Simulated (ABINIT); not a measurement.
# LiF (Griceite): one start, several treatments of the self-energy, part 2 of 2

How much does the gap of LiF (Griceite) depend on the approximation to the self-energy?

ABINIT 10.8.3.22 (patched build); PBE and many-body steps on it, plane waves. Known limits of the many-body steps: not at the basis limit.

So far. Step 6 (G0W0, von der Linden-Horsch plasmon pole): Against G0W0 in ABINIT (6×6×6 mesh, 27 bands, screening to 152.4 eV, Godby-Needs plasmon pole), the gap moves by +0.221 eV. Step 7 (G0W0, Engel-Farid plasmon pole): Against G0W0 in ABINIT (6×6×6 mesh, 27 bands, screening to 152.4 eV, Godby-Needs plasmon pole), the gap moves by +0.023 eV.

## (8) One-shot SEX

This step: one-shot SEX on PBE, plane waves, norm-conserving pseudopotentials.

File run.abi:

```
acell 3*1.0 Angstrom
rprim 
  0.000000000000 2.014000000000 2.014000000000
  2.014000000000 0.000000000000 2.014000000000
  2.014000000000 2.014000000000 -0.000000000000
ntypat 2
znucl 3 9
natom 2
typat 1 2
xred 
  0.000000000000 0.000000000000 0.000000000000
  0.500000000000 0.500000000000 0.500000000000
pp_dirpath "pseudos"
pseudos "Li.upf, F.upf"
ecut 36
ngkpt 6 6 6
nshiftk 1
shiftk 0 0 0
kptopt 1
chksymbreak 0
istwfk *1
occopt 1
irdwfk 1
optdriver 4
nband 27
gwcalctyp 6
ecutsigx 36
symsigma 1
nkptgw 1
kptgw 
  0.0000000000 0.0000000000 0.0000000000
bdgw 
  3 9
ecuteps 5.6
irdscr 1
indata_prefix "in"
outdata_prefix "out"
tmpdata_prefix "tmp"
```

The run is started by

```console
> abinit run.abi > log
```

Numbers of over 12 decimals in the logs are rounded to 6 here.

Log:

```text
.Version 10.8.3.22 of ABINIT. v10.8.2 released Aug 2026.

 Symmetries : space group Fm -3 m (#225); Bravais cF (face-center cubic)
[... echo of the input left out ...]
== DATASET  1 ==================================================================
-   mpi_nproc: 1, omp_nthreads: -1 (-1 if OMP is not activated)

--- !DatasetInfo
iteration_state: {dtset: 1, }
dimensions: {natom: 2, nkpt: 16, mband: 27, nsppol: 1, nspinor: 1, nspden: 1, mpw: 1158, }
cutoff_energies: {ecut:  36.0, pawecutdg:  -1.0, }
[...]
7  23.017 -10.011  -3.078   0.621   1.000   0.000  -2.457   7.554  30.571
        8  23.017 -10.011  -3.078   0.621   1.000   0.000  -2.457   7.554  30.571
        9  23.017 -10.011  -3.078   0.621   1.000   0.000  -2.457   7.554  30.571

== END DATASET(S) ==============================================================
================================================================================

 -outvars: echo values of variables after computation  --------
           etotal      0.0000000000E+00
            nband          27
             nkpt          16
          spgroup         225
 [... the other variables as echoed above ...]

 Calculation completed.
```

The job ended after 1.9 s (1 MPI rank of Arm Neoverse V1, shared host; peak memory 0.13 GiB).

This step gave:

```
quasiparticle gap on the points computed              : 11.05 eV
starting gap on the mesh                              : 9.114 eV
k of the valence top                                  : 0, 0, 0
k of the conduction bottom                            : 0, 0, 0
least direct quasiparticle gap on the computed points : 11.05 eV
```

Against G0W0 in ABINIT (6×6×6 mesh, 27 bands, screening to 152.4 eV, Godby-Needs plasmon pole), the gap moves by −2.137 eV.

## (9) One-shot COHSEX

This step: one-shot COHSEX on PBE, plane waves, norm-conserving pseudopotentials.

run.abi: that of step 8 with these lines changed.

```diff
@@ -25,3 +25,3 @@
 nband 27
-gwcalctyp 6
+gwcalctyp 7
 ecutsigx 36
```

The run is started by

```console
> abinit run.abi > log
```

Log:

```text
.Version 10.8.3.22 of ABINIT. v10.8.2 released Aug 2026.

 Symmetries : space group Fm -3 m (#225); Bravais cF (face-center cubic)
[... echo of the input left out ...]
== DATASET  1 ==================================================================
-   mpi_nproc: 1, omp_nthreads: -1 (-1 if OMP is not activated)

--- !DatasetInfo
iteration_state: {dtset: 1, }
dimensions: {natom: 2, nkpt: 16, mband: 27, nsppol: 1, nspinor: 1, nspden: 1, mpw: 1158, }
cutoff_energies: {ecut:  36.0, pawecutdg:  -1.0, }
[...]
7  23.017 -10.011  -3.078  -4.562   1.000   0.000  -7.640   2.371  25.388
        8  23.017 -10.011  -3.078  -4.562   1.000   0.000  -7.640   2.371  25.388
        9  23.017 -10.011  -3.078  -4.562   1.000   0.000  -7.640   2.371  25.388

== END DATASET(S) ==============================================================
================================================================================

 -outvars: echo values of variables after computation  --------
           etotal      0.0000000000E+00
            nband          27
             nkpt          16
          spgroup         225
 [... the other variables as echoed above ...]

 Calculation completed.
```

The job ended after 1.9 s (1 MPI rank; peak memory 0.13 GiB).

This step gave:

```yaml
quasiparticle_gap_on_the_points_computed: 14.89 eV
starting_gap_on_the_mesh: 9.114 eV
k_of_the_valence_top: 0, 0, 0
k_of_the_conduction_bottom: 0, 0, 0
least_direct_quasiparticle_gap_on_the_computed_points: 14.89 eV
```

Against G0W0 in ABINIT (6×6×6 mesh, 27 bands, screening to 152.4 eV, Godby-Needs plasmon pole), the gap moves by +1.703 eV.

## (10) One-shot Hartree-Fock

This step: one-shot Hartree-Fock on PBE, plane waves, norm-conserving pseudopotentials.

run.abi: that of step 9 with these lines changed.

```diff
@@ -24,4 +24,4 @@
 optdriver 4
-nband 27
-gwcalctyp 7
+nband 9
+gwcalctyp 5
 ecutsigx 36
@@ -33,4 +33,4 @@
   3 9
-ecuteps 5.6
-irdscr 1
+ixc_sigma 40
+fftgw 31
 indata_prefix "in"
```

The run is started by

```console
> abinit run.abi > log
```

Log:

```text
.Version 10.8.3.22 of ABINIT. v10.8.2 released Aug 2026.

 Symmetries : space group Fm -3 m (#225); Bravais cF (face-center cubic)
[... echo of the input left out ...]
== DATASET  1 ==================================================================
-   mpi_nproc: 1, omp_nthreads: -1 (-1 if OMP is not activated)

--- !DatasetInfo
iteration_state: {dtset: 1, }
dimensions: {natom: 2, nkpt: 16, mband: 9, nsppol: 1, nspinor: 1, nspden: 1, mpw: 1158, }
cutoff_energies: {ecut:  36.0, pawecutdg:  -1.0, }
[...]
7  23.017 -10.011  -3.078   0.000   1.000   0.000  -3.078   6.933  29.950
        8  23.017 -10.011  -3.078   0.000   1.000   0.000  -3.078   6.933  29.950
        9  23.017 -10.011  -3.078   0.000   1.000   0.000  -3.078   6.933  29.950

== END DATASET(S) ==============================================================
================================================================================

 -outvars: echo values of variables after computation  --------
           etotal      0.0000000000E+00
            nband           9
             nkpt          16
          spgroup         225
 [... the other variables as echoed above ...]

 Calculation completed.
```

It took 1.7 s on 1 MPI rank; peak memory 0.12 GiB.

Numbers from this step:

```
quasiparticle gap on the points computed              : 21.64 eV
starting gap on the mesh                              : 9.114 eV
k of the valence top                                  : 0, 0, 0
k of the conduction bottom                            : 0, 0, 0
least direct quasiparticle gap on the computed points : 21.64 eV
```

Against G0W0 in ABINIT (6×6×6 mesh, 27 bands, screening to 152.4 eV, Godby-Needs plasmon pole), the gap moves by +8.452 eV.

## (11) Screening, 6×6×6 mesh, 27 bands, screening to 152.4 eV

This step: RPA screening on PBE, plane waves, norm-conserving pseudopotentials.

run.abi: that of step 10 with these lines changed.

```diff
@@ -23,14 +23,14 @@
 irdwfk 1
-optdriver 4
-nband 9
-gwcalctyp 5
-ecutsigx 36
-symsigma 1
-nkptgw 1
-kptgw 
-  0.0000000000 0.0000000000 0.0000000000
-bdgw 
-  3 9
-ixc_sigma 40
-fftgw 31
+optdriver 3
+nband 27
+ecuteps 5.6
+inclvkb 2
+awtr 1
+symchi 1
+gwcalctyp 2
+nfreqre 16
+freqremax 40 eV
+nfreqim 8
+spmeth 1
+nomegasf 120
 indata_prefix "in"
```

The run is started by

```console
> abinit run.abi > log
```

Log:

```text
.Version 10.8.3.22 of ABINIT. v10.8.2 released Aug 2026.

 Symmetries : space group Fm -3 m (#225); Bravais cF (face-center cubic)
[... echo of the input left out ...]
== DATASET  1 ==================================================================
-   mpi_nproc: 1, omp_nthreads: -1 (-1 if OMP is not activated)

--- !DatasetInfo
iteration_state: {dtset: 1, }
dimensions: {natom: 2, nkpt: 16, mband: 27, nsppol: 1, nspinor: 1, nspden: 1, mpw: 1158, }
cutoff_energies: {ecut:  36.0, pawecutdg:  -1.0, }
electrons: {nelect:   1.00000000E+01, charge:   0.00000000E+00, occopt:   1.00000000E+00, tsmear:   1.00000000E-02, }

 SCREENING: Calculation of the susceptibility and dielectric matrices

 Based on a program developped by R.W. Godby, V. Olevano, G. Onida, and L. Reining.
 Incorporated in ABINIT by V. Olevano, G.-M. Rignanese, and M. Torrent.
.Using double precision arithmetic ; gwpc =  8

[... cell and pseudopotentials left out ...]
--------------------------------------------------------------------------------

 ==== K-mesh for the wavefunctions ====
 Number of points in the irreducible wedge :    16
[... list of points left out ...]
 Together with 48 symmetry operations and time-reversal symmetry
 yields   216 points in the full Brillouin Zone.

 ==== Q-mesh for the screening function ====
 Number of points in the irreducible wedge :    16
[... list of points left out ...]
 Together with 48 symmetry operations and time-reversal symmetry
 yields   216 points in the full Brillouin Zone.

 setmesh: FFT mesh size selected  =    24x   24x   24
          total number of points  =        13824

 vcoul_init : cutoff-mode = AUXILIARY_FUNCTION
 q-points for optical limit:   1
     1)      0.000010    0.000020    0.000030

- screening: taking advantage of time-reversal symmetry
- Maximum band index for partially occupied states nbvw = 5
- Remaining bands to be divided among processors   nbcw = 22
- Number of bands treated by each node ~22

 Number of electrons calculated from density =   10.0000; Expected =   10.0000
 average of density, n =  0.090697
 r_s =    1.3807
 omega_plasma =   29.0505 [eV]

 calculating chi0 at frequencies [eV] :
  1    0.000000E+00    0.000000E+00
  2    2.666667E+00    0.000000E+00
  3    5.333333E+00    0.000000E+00
[...]
23    0.000000E+00    7.398648E+01
 24    0.000000E+00    1.041738E+02

--------------------------------------------------------------------------------
  q-point number  1        q = ( 0.000000, 0.000000, 0.000000) [r.l.u.]
--------------------------------------------------------------------------------
[... chi0 elements left out ...]
  [... further frequencies ...]

 No. of calculated frequencies >  15, stop printing
 For q-point:  0.000010 0.000020 0.000030
  dielectric constant =   1.9680
  dielectric constant without local fields =   2.0616

  Average fulfillment of the sum rule on Im[epsilon] for q-point    1 :     40.47  [%]
[... wings left out ...]
  q-point number  2        q = ( 0.166667, 0.000000, 0.000000) [r.l.u.]
--------------------------------------------------------------------------------
[... chi0 elements left out ...]
  [... further frequencies ...]

 No. of calculated frequencies >  15, stop printing
  Average fulfillment of the sum rule on Im[epsilon] for q-point    2 :     67.03  [%]

 [... 14 further q-points ...]
```

Elapsed: 31 s, on 1 MPI rank; peak memory 0.18 GiB.

Numbers from this step:

```yaml
eps_infinity_with_local_fields_on_this_mesh_along_the_program_s_q_direction: 1.968
the_same_without_local_fields: 2.062
plasma_frequency: 29.05 eV
plane_waves_in_the_screening_matrix: 65
```

## (12) G0W0, contour deformation

This step: G0W0 on PBE, plane waves, norm-conserving pseudopotentials.

run.abi: that of step 11 with these lines changed.

```diff
@@ -23,14 +23,14 @@
 irdwfk 1
-optdriver 3
+optdriver 4
 nband 27
+gwcalctyp 2
+ecutsigx 36
+symsigma 1
+nkptgw 1
+kptgw 
+  0.0000000000 0.0000000000 0.0000000000
+bdgw 
+  3 9
 ecuteps 5.6
-inclvkb 2
-awtr 1
-symchi 1
-gwcalctyp 2
-nfreqre 16
-freqremax 40 eV
-nfreqim 8
-spmeth 1
-nomegasf 120
+irdscr 1
 indata_prefix "in"
```

The run is started by

```console
> abinit run.abi > log
```

Log:

```text
.Version 10.8.3.22 of ABINIT. v10.8.2 released Aug 2026.

 Symmetries : space group Fm -3 m (#225); Bravais cF (face-center cubic)
[... echo of the input left out ...]
== DATASET  1 ==================================================================
-   mpi_nproc: 1, omp_nthreads: -1 (-1 if OMP is not activated)

--- !DatasetInfo
iteration_state: {dtset: 1, }
dimensions: {natom: 2, nkpt: 16, mband: 27, nsppol: 1, nspinor: 1, nspden: 1, mpw: 1158, }
cutoff_energies: {ecut:  36.0, pawecutdg:  -1.0, }
[...]
4  -0.974 -23.053 -30.724   4.829   0.821  -0.219 -25.385  -2.332  -3.306
[...]
9  23.017 -10.011  -3.078  -3.830   0.858  -0.165  -7.347   2.664  25.681
        9   0.000   0.000   0.000  -0.042   0.000   0.000  -0.036  -0.036  -0.036

== END DATASET(S) ==============================================================
================================================================================

 -outvars: echo values of variables after computation  --------
           etotal      0.0000000000E+00
            nband          27
             nkpt          16
          spgroup         225
 [... the other variables as echoed above ...]

 Calculation completed.
```

It took 2.6 s on 1 MPI rank; peak memory 0.19 GiB.

Numbers from this step:

```yaml
g0w0_gap_on_the_points_computed: 13.17 eV
starting_gap_on_the_mesh: 9.114 eV
k_of_the_valence_top: 0, 0, 0
k_of_the_conduction_bottom: 0, 0, 0
least_direct_g0w0_gap_on_the_computed_points: 13.17 eV
```

Against G0W0 in ABINIT (6×6×6 mesh, 27 bands, screening to 152.4 eV, Godby-Needs plasmon pole), the gap moves by −0.019 eV.

## (13) Screening, 6×6×6 mesh, 27 bands, screening to 152.4 eV

This step: RPA screening on PBE, plane waves, norm-conserving pseudopotentials.

run.abi: that of step 12 with these lines changed.

```diff
@@ -23,14 +23,11 @@
 irdwfk 1
-optdriver 4
+optdriver 3
 nband 27
-gwcalctyp 2
-ecutsigx 36
-symsigma 1
-nkptgw 1
-kptgw 
-  0.0000000000 0.0000000000 0.0000000000
-bdgw 
-  3 9
 ecuteps 5.6
-irdscr 1
+inclvkb 2
+awtr 1
+symchi 1
+gwcalctyp 1
+nfreqre 0
+nfreqim 16
 indata_prefix "in"
```

The run is started by

```console
> abinit run.abi > log
```

Log:

```text
.Version 10.8.3.22 of ABINIT. v10.8.2 released Aug 2026.

 Symmetries : space group Fm -3 m (#225); Bravais cF (face-center cubic)
[... echo of the input left out ...]
== DATASET  1 ==================================================================
-   mpi_nproc: 1, omp_nthreads: -1 (-1 if OMP is not activated)

--- !DatasetInfo
iteration_state: {dtset: 1, }
dimensions: {natom: 2, nkpt: 16, mband: 27, nsppol: 1, nspinor: 1, nspden: 1, mpw: 1158, }
cutoff_energies: {ecut:  36.0, pawecutdg:  -1.0, }
[...]
No. of calculated frequencies >  15, stop printing
 For q-point:  0.000010 0.000020 0.000030
  dielectric constant =   1.9670
  dielectric constant without local fields =   2.0604

  Average fulfillment of the sum rule on Im[epsilon] for q-point    1 :     40.47  [%]
[... wings left out ...]
  q-point number  2        q = ( 0.166667, 0.000000, 0.000000) [r.l.u.]
--------------------------------------------------------------------------------
[... chi0 elements left out ...]
  [... further frequencies ...]

 No. of calculated frequencies >  15, stop printing
  Average fulfillment of the sum rule on Im[epsilon] for q-point    2 :     67.03  [%]

 [... 14 further q-points ...]
```

It took 39 s on 1 MPI rank; peak memory 0.17 GiB.

Numbers from this step:

```yaml
eps_infinity_with_local_fields_on_this_mesh_along_the_program_s_q_direction: 1.967
the_same_without_local_fields: 2.060
plasma_frequency: 29.05 eV
plane_waves_in_the_screening_matrix: 65
```

## (14) G0W0, analytic continuation

This step: G0W0 on PBE, plane waves, norm-conserving pseudopotentials.

run.abi: that of step 13 with these lines changed.

```diff
@@ -23,11 +23,16 @@
 irdwfk 1
-optdriver 3
+optdriver 4
 nband 27
+gwcalctyp 1
+ecutsigx 36
+symsigma 1
+nkptgw 1
+kptgw 
+  0.0000000000 0.0000000000 0.0000000000
+bdgw 
+  3 9
 ecuteps 5.6
-inclvkb 2
-awtr 1
-symchi 1
-gwcalctyp 1
-nfreqre 0
-nfreqim 16
+irdscr 1
+nomegasi 12
+omegasimax 25 eV
 indata_prefix "in"
```

The run is started by

```console
> abinit run.abi > log
```

Log:

```text
.Version 10.8.3.22 of ABINIT. v10.8.2 released Aug 2026.

 Symmetries : space group Fm -3 m (#225); Bravais cF (face-center cubic)
[... echo of the input left out ...]
== DATASET  1 ==================================================================
-   mpi_nproc: 1, omp_nthreads: -1 (-1 if OMP is not activated)

--- !DatasetInfo
iteration_state: {dtset: 1, }
dimensions: {natom: 2, nkpt: 16, mband: 27, nsppol: 1, nspinor: 1, nspden: 1, mpw: 1158, }
cutoff_energies: {ecut:  36.0, pawecutdg:  -1.0, }
[...]
4  -4.557 -23.053 -30.724   4.818   0.823  -0.215 -25.366  -2.313  -6.870
[...]
9  19.434 -10.011  -3.078  -3.731   0.878  -0.139  -7.240   2.771  22.204
        9   0.000   0.000   0.000  -0.014  -0.001  -0.002  -0.015  -0.015  -0.015

== END DATASET(S) ==============================================================
================================================================================

 -outvars: echo values of variables after computation  --------
           etotal      0.0000000000E+00
            nband          27
             nkpt          16
          spgroup         225
 [... the other variables as echoed above ...]

 Calculation completed.
```

It took 2.7 s on 1 MPI rank; peak memory 0.19 GiB.

This step gave:

| Item | Value |
| --- | --- |
| G0W0 gap on the points computed | 13.15 eV |
| starting gap on the mesh | 9.114 eV |
| k of the valence top | 0, 0, 0 |
| k of the conduction bottom | 0, 0, 0 |
| least direct G0W0 gap on the computed points | 13.15 eV |

Against G0W0 in ABINIT (6×6×6 mesh, 27 bands, screening to 152.4 eV, Godby-Needs plasmon pole), the gap moves by −0.041 eV.

## (15) The runs together

Times are wall times on 1 MPI rank of Arm Neoverse V1, shared host, good to a factor of about two. A run's time includes the screening step that it read.

| run | mesh | bands | screening cutoff (eV) | DFT gap (eV) | gap on the mesh (eV) | direct (eV) | ε∞ used | time |
| --- | --- | --- | --- | --- | --- | --- | --- | --- |
| G0W0, Godby-Needs plasmon pole | 6×6×6 | 27 | 152.4 | 9.114 | 13.192 | 13.192 | 1.97 | 29 s |
| G0W0, Hybertsen-Louie plasmon pole | 6×6×6 | 27 | 152.4 | 9.114 | 13.714 | 13.714 | 1.97 | 29 s |
| G0W0, von der Linden-Horsch plasmon pole | 6×6×6 | 27 | 152.4 | 9.114 | 13.413 | 13.413 | 1.97 | 28 s |
| G0W0, Engel-Farid plasmon pole | 6×6×6 | 27 | 152.4 | 9.114 | 13.215 | 13.215 | 1.97 | 28 s |
| one-shot SEX | 6×6×6 | 27 | 152.4 | 9.114 | 11.055 | 11.055 | 1.97 | 28 s |
| one-shot COHSEX | 6×6×6 | 27 | 152.4 | 9.114 | 14.895 | 14.895 | 1.97 | 28 s |
| one-shot Hartree-Fock | 6×6×6 | - | - | 9.114 | 21.644 | 21.644 | - | 1.7 s |
| G0W0, contour deformation | 6×6×6 | 27 | 152.4 | 9.114 | 13.173 | 13.173 | 1.97 | 33 s |
| G0W0, analytic continuation | 6×6×6 | 27 | 152.4 | 9.114 | 13.151 | 13.151 | 1.97 | 42 s |

## (16) Results

```
G0W0, Godby-Needs plasmon pole           : 13.192 eV
G0W0, Hybertsen-Louie plasmon pole       : 13.714 eV
G0W0, von der Linden-Horsch plasmon pole : 13.413 eV
G0W0, Engel-Farid plasmon pole           : 13.215 eV
one-shot SEX                             : 11.055 eV
one-shot COHSEX                          : 14.895 eV
one-shot Hartree-Fock                    : 21.644 eV
G0W0, contour deformation                : 13.173 eV
G0W0, analytic continuation              : 13.151 eV
known limits                             : not at the basis limit
```

What this shows: G0W0, Hybertsen-Louie plasmon pole: +0.522 eV against G0W0, Godby-Needs plasmon pole. G0W0, von der Linden-Horsch plasmon pole: +0.221 eV against G0W0, Godby-Needs plasmon pole. G0W0, Engel-Farid plasmon pole: +0.023 eV against G0W0, Godby-Needs plasmon pole. One-shot SEX: −2.137 eV against G0W0, Godby-Needs plasmon pole. One-shot COHSEX: +1.703 eV against G0W0, Godby-Needs plasmon pole. One-shot Hartree-Fock: +8.452 eV against G0W0, Godby-Needs plasmon pole. G0W0, contour deformation: −0.019 eV against G0W0, Godby-Needs plasmon pole. G0W0, analytic continuation: −0.041 eV against G0W0, Godby-Needs plasmon pole. Bare exchange alone opens the gap to 21.64 eV; against G0W0, correlation takes back 8.45 eV. Static COHSEX lies above G0W0: it lacks the factor Z and overstates the Coulomb hole of the filled states. Bands and cutoff are finite, so the gap is not at the basis limit. The miss can reach some tenths of an eV and take either sign; the mesh is an error of its own. In the G0W0 runs levels were corrected at 1 k point alone, so a gap called «on the mesh» is the least over those, and an edge elsewhere would be missed.

[Paths, hosts, dates, memory and timing lines, banners, echoed tables and standing remarks are left out of the program output.]

[Logs are printed without paths, hosts, clocks, repeated set-up lines and the standing remarks that a program may print on its own settings, such as how far it seeks lower states.]

[Runs of the session that timed out or met a known fault of the program may be left out.]

[Hosts, paths, dates, database ids (printed as entryN), source tags and the programs' standing remarks are cut or masked in the printed files.]

[G0W0 gaps are taken among the corrected bands and points alone; a level outside them can change the order at an edge.]

[Where the unnamed code stands beside ABINIT at settings called matched, ABINIT's density can come from a denser mesh and the files from another edition; pairs whose starting gaps differed by over 0.03 eV were left out, so agreement reads better than it is.]
